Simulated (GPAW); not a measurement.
## Cost against accuracy in the optics of BaTiO3

How far do the settings move the optical read-outs of BaTiO3?

Program: GPAW 26.7.0. Level of theory: DFT, PBE, plane-wave PAW (GPAW data sets), scalar-relativistic, RPA, optical limit. Results are calculated unless marked as measured.

Report form: the programs' logs are mostly left out.

**1. The starting structure**

The structure is cubic, space group Pm-3m (No. 221). Conventional cell: a = 4.006 Å, b = 4.006 Å, c = 4.006 Å, α = 90.00°, β = 90.00°, γ = 90.00°. Nearest to Ba lie 12 O at 2.83 Å. Nearest to Ti lie 6 O at 2.00 Å. Nearest to O lie 2 Ti at 2.00 Å and 4 Ba at 2.83 Å. Farther neighbours and most contacts between anions are not listed.

**2. Ground state**

The self-consistent density comes first; it also tells whether there is a gap, which decides the occupations and the need for a Drude term.

This step: DFT, PBE, plane-wave PAW (GPAW data sets), scalar-relativistic, ground state (GPAW 26.7.0).

gs.py reads:

```python
from ase import Atoms
from ase.dft.bandgap import bandgap
from gpaw import GPAW, PW, FermiDirac

atoms = Atoms(['Ba', 'Ti', 'O', 'O', 'O'],
              cell=[[4.006000000000, 0.000000000000, 0.000000000000],
                    [0.000000000000, 4.006000000000, 0.000000000000],
                    [0.000000000000, 0.000000000000, 4.006000000000]],
              scaled_positions=[[0.500000000000, 0.500000000000, 0.500000000000],
                                [0.000000000000, 0.000000000000, 0.000000000000],
                                [0.000000000000, 0.000000000000, 0.500000000000],
                                [0.000000000000, 0.500000000000, 0.000000000000],
                                [0.500000000000, 0.000000000000, 0.000000000000]],
              pbc=[True, True, True])
atoms.calc = GPAW(mode=PW(500), xc='PBE', kpts={'size': (6, 6, 6), 'gamma': True},
                  occupations=FermiDirac(0.05), maxiter=150, txt='gs.txt')
print('energy (eV)', atoms.get_potential_energy())
print('Fermi level (eV)', atoms.calc.get_fermi_level())
print('valence electrons', atoms.calc.get_number_of_electrons())
print('gap (eV)', bandgap(atoms.calc, output=None)[0])
print('direct gap (eV)', bandgap(atoms.calc, direct=True, output=None)[0])
atoms.calc.write('gs.gpw')
```

Command:

```sh
$ OMP_NUM_THREADS=1 python gs.py
```

The job ended after 16 s (1 thread of Arm Neoverse V2, shared host; peak memory 0.17 GiB).

This step gave:

```
energy                 : -38.19 eV
Fermi energy           : 8.554 eV
gap on the k-mesh      : 1.781 eV
direct gap on the mesh : 1.916 eV
electrons              : 40
```

There is a gap, 1.78 eV on this mesh (points off the mesh can give less), so no carriers' term is needed.

**3. Bands for the response**

At the fixed density, many empty bands are solved on the mesh of the response, since the spectrum sums over them.

This step: DFT, PBE, plane-wave PAW (GPAW data sets), scalar-relativistic, bands at fixed density (GPAW 26.7.0).

nscf.py reads:

```python
from ase.dft.bandgap import bandgap
from gpaw import GPAW, FermiDirac

calc = GPAW('gs.gpw').fixed_density(kpts={'size': (8, 8, 8), 'gamma': True}, nbands=49, convergence={'bands': 43},
                                    occupations=FermiDirac(0.001), txt='nscf.txt')
print('gap (eV)', bandgap(calc, output=None)[0])
print('direct gap (eV)', bandgap(calc, direct=True, output=None)[0])
print('top band over the Fermi level (eV)', min(calc.get_eigenvalues(kpt=k)[42] for k in range(len(calc.get_ibz_k_points()))) - calc.get_fermi_level())
calc.write('full.gpw', mode='all')
```

Command:

```sh
$ OMP_NUM_THREADS=1 python nscf.py
```

The job ended after 44 s (1 thread; peak memory 0.22 GiB).

**4. Dielectric function, RPA**

Transitions between filled and empty bands, summed over the zone, give the optical response, so mesh, band count and broadening shape it.

The induced potential is part of this response.

This step: DFT, PBE, plane-wave PAW (GPAW data sets), scalar-relativistic, RPA, optical limit (GPAW 26.7.0).

df.py reads:

```python
from gpaw.response.df import DielectricFunction

df = DielectricFunction('full.gpw', frequencies={'type': 'nonlinear', 'domega0': 0.03, 'omega2': 8},
                        ecut=60,
                        eta=0.15,
                        nbands=43,
                        txt='df.txt')
for direction in ['x']:
    df.get_dielectric_function(xc='RPA', direction=direction, filename=f'df_{direction}.csv')
```

Command:

```sh
$ OMP_NUM_THREADS=1 python df.py
```

Wall time 11 s (1 thread); peak memory 0.43 GiB.

Numbers from this step:

| Item | Value |
| --- | --- |
| electronic dielectric constant ε∞, mean over x, y and z (by symmetry where fewer were run) | 6.035 |
| main peak of Im epsilon, first axis | 4.021 eV |
| centre of weight of the strongest loss peak in the window | 13.08 eV |

Values under the direct gap are tails of Lorentzian lines. The Im ε, E ∥ x by photon energy; read off at these points:

photon energy (eV), Im ε, E ∥ x and a bar:
```
     0.00       0.00 
     0.50       0.04 
     1.00       0.09 
     1.50       0.19 #
     2.00       0.76 ###
     2.50       1.82 ########
     3.00       3.33 ##############
     3.34       5.04 #####################
     3.50       4.47 ###################
     4.00       7.21 ##############################
     4.50       5.64 #######################
     5.00       3.90 ################
     5.50       2.72 ###########
     6.00       2.98 ############
     6.50       3.00 ############
     7.00       4.30 ##################
     7.21       4.59 ###################
     7.50       3.85 ################
     8.00       3.36 ##############
     8.50       4.43 ##################
     9.00       4.53 ###################
     9.50       3.72 ###############
    10.00       3.77 ################
    10.50       3.79 ################
    11.00       2.56 ###########
    11.50       2.35 ##########
    12.00       1.82 ########
    12.50       1.29 #####
    13.00       0.91 ####
    13.50       0.74 ###
    14.00       0.85 ####
    14.50       0.92 ####
    15.00       1.13 #####
    15.50       1.18 #####
    16.00       1.21 #####
    16.50       1.30 #####
    17.00       1.40 ######
    17.50       1.51 ######
    18.00       1.57 #######
    18.27       1.79 #######
    18.50       1.59 #######
    19.00       1.41 ######
    19.50       1.56 ######
```

The most distinct maxima of the Im ε, E ∥ x lie at 4.02, 7.21, 9.02 and 18.27 eV, the highest at 4.02 eV. 

**5. ALDA kernel**

ALDA on top of RPA lets exchange and correlation respond too.

This step: DFT, PBE, plane-wave PAW (GPAW data sets), scalar-relativistic, linear-response TDDFT with the ALDA kernel, optical limit (GPAW 26.7.0).

df.py, as its differences from that of step 4:

```diff
@@ -8,2 +8,2 @@
 for direction in ['x']:
-    df.get_dielectric_function(xc='RPA', direction=direction, filename=f'df_{direction}.csv')
+    df.get_dielectric_function(xc='ALDA', direction=direction, filename=f'df_{direction}.csv')
```

Command:

```sh
$ OMP_NUM_THREADS=1 python df.py
```

Elapsed: 14 s, on 1 thread; peak memory 0.96 GiB.

Read-outs, printed or worked out from the files:

```
electronic dielectric constant ε∞, mean over x, y and z (by symmetry where fewer were run) : 6.130
main peak of Im epsilon, first axis                                                        : 4.013 eV
centre of weight of the strongest loss peak in the window                                  : 12.95 eV
```

The runs together. The Im ε by photon energy; read off at these points:

| photon energy (eV) | base run | ALDA kernel |
| --- | --- | --- |
| 0.00 | 0 | 0 |
| 0.50 | 0.0369 | 0.0376 |
| 1.00 | 0.0867 | 0.0884 |
| 1.50 | 0.190 | 0.194 |
| 2.00 | 0.761 | 0.774 |
| 2.50 | 1.82 | 1.86 |
| 3.00 | 3.33 | 3.41 |
| 3.34 | 5.04 | 5.17 |
| 3.50 | 4.47 | 4.59 |
| 4.00 | 7.21 | 7.40 |
| 4.50 | 5.64 | 5.67 |
| 5.00 | 3.90 | 3.91 |
| 5.50 | 2.72 | 2.71 |
| 6.00 | 2.98 | 3.00 |
| 6.50 | 3.00 | 3.06 |
| 7.00 | 4.30 | 4.37 |
| 7.21 | 4.59 | 4.66 |
| 7.50 | 3.85 | 3.93 |
| 8.00 | 3.36 | 3.46 |
| 8.39 | 4.51 | 4.66 |
| 8.50 | 4.43 | 4.55 |
| 9.00 | 4.53 | 4.58 |
| 9.50 | 3.72 | 3.76 |
| 10.00 | 3.77 | 3.79 |
| 10.50 | 3.79 | 3.75 |
| 11.00 | 2.56 | 2.54 |
| 11.50 | 2.35 | 2.26 |
| 12.00 | 1.82 | 1.74 |
| 12.50 | 1.29 | 1.25 |
| 13.00 | 0.909 | 0.903 |
| 13.50 | 0.738 | 0.752 |
| 14.00 | 0.850 | 0.883 |
| 14.50 | 0.917 | 0.951 |
| 15.00 | 1.13 | 1.18 |
| 15.50 | 1.18 | 1.28 |
| 16.00 | 1.21 | 1.37 |
| 16.50 | 1.30 | 1.51 |
| 17.00 | 1.40 | 1.60 |
| 17.50 | 1.51 | 1.64 |
| 18.00 | 1.57 | 1.74 |
| 18.27 | 1.79 | 1.97 |
| 18.50 | 1.59 | 1.75 |
| 19.00 | 1.41 | 1.63 |
| 19.50 | 1.56 | 2.01 |

ε∞ goes from 6.04 to 6.13, the main peak hardly moves (4.021 to 4.013 eV) and the centre of weight of the strongest loss peak goes from 13.1 to 13.0 eV, at about the same cost with the bands' step included (this step alone took 14 s, against 11 s).

**6. Results**

```json
{
 "electronic dielectric constant ε∞, mean over x, y and z (by symmetry where fewer were run) (RPA)": "6.04",
 "main peak of Im epsilon, first axis": "4.02 eV",
 "centre of weight of the strongest loss peak in the window, first axis": "13.1 eV"
}
```

In words: ε∞ moves in “ALDA kernel” (+2 %). On the mesh the gap is 1.78 eV and the least direct gap 1.92 eV, so on this mesh the band edges lie at different points. In the base spectrum excitons and phonon-assisted transitions are missing; PBE gaps are as a rule too small, which pulls the onset down and ε∞ up. Spin-orbit coupling is left out although heavy atoms are present. The sum runs over mesh points, so small or evenly spaced maxima can still be ripples of the mesh. The curves end at 20 eV, about where the summed bands run out. In this version of GPAW the matrix elements of the optical limit are incomplete, which can lower ε − 1 by up to a tenth where first-row anions or d states rule, and shift it by more in d metals.

[Machine, clock and banner lines and Python warnings are left out of the logs.]

[Logs are printed without paths, hosts, clocks, repeated set-up lines and the standing remarks that a program may print on its own settings, such as how far it seeks lower states.]

[Hosts, paths, dates, database ids (printed as entryN), source tags and the programs' standing remarks are cut or masked in the printed files.]
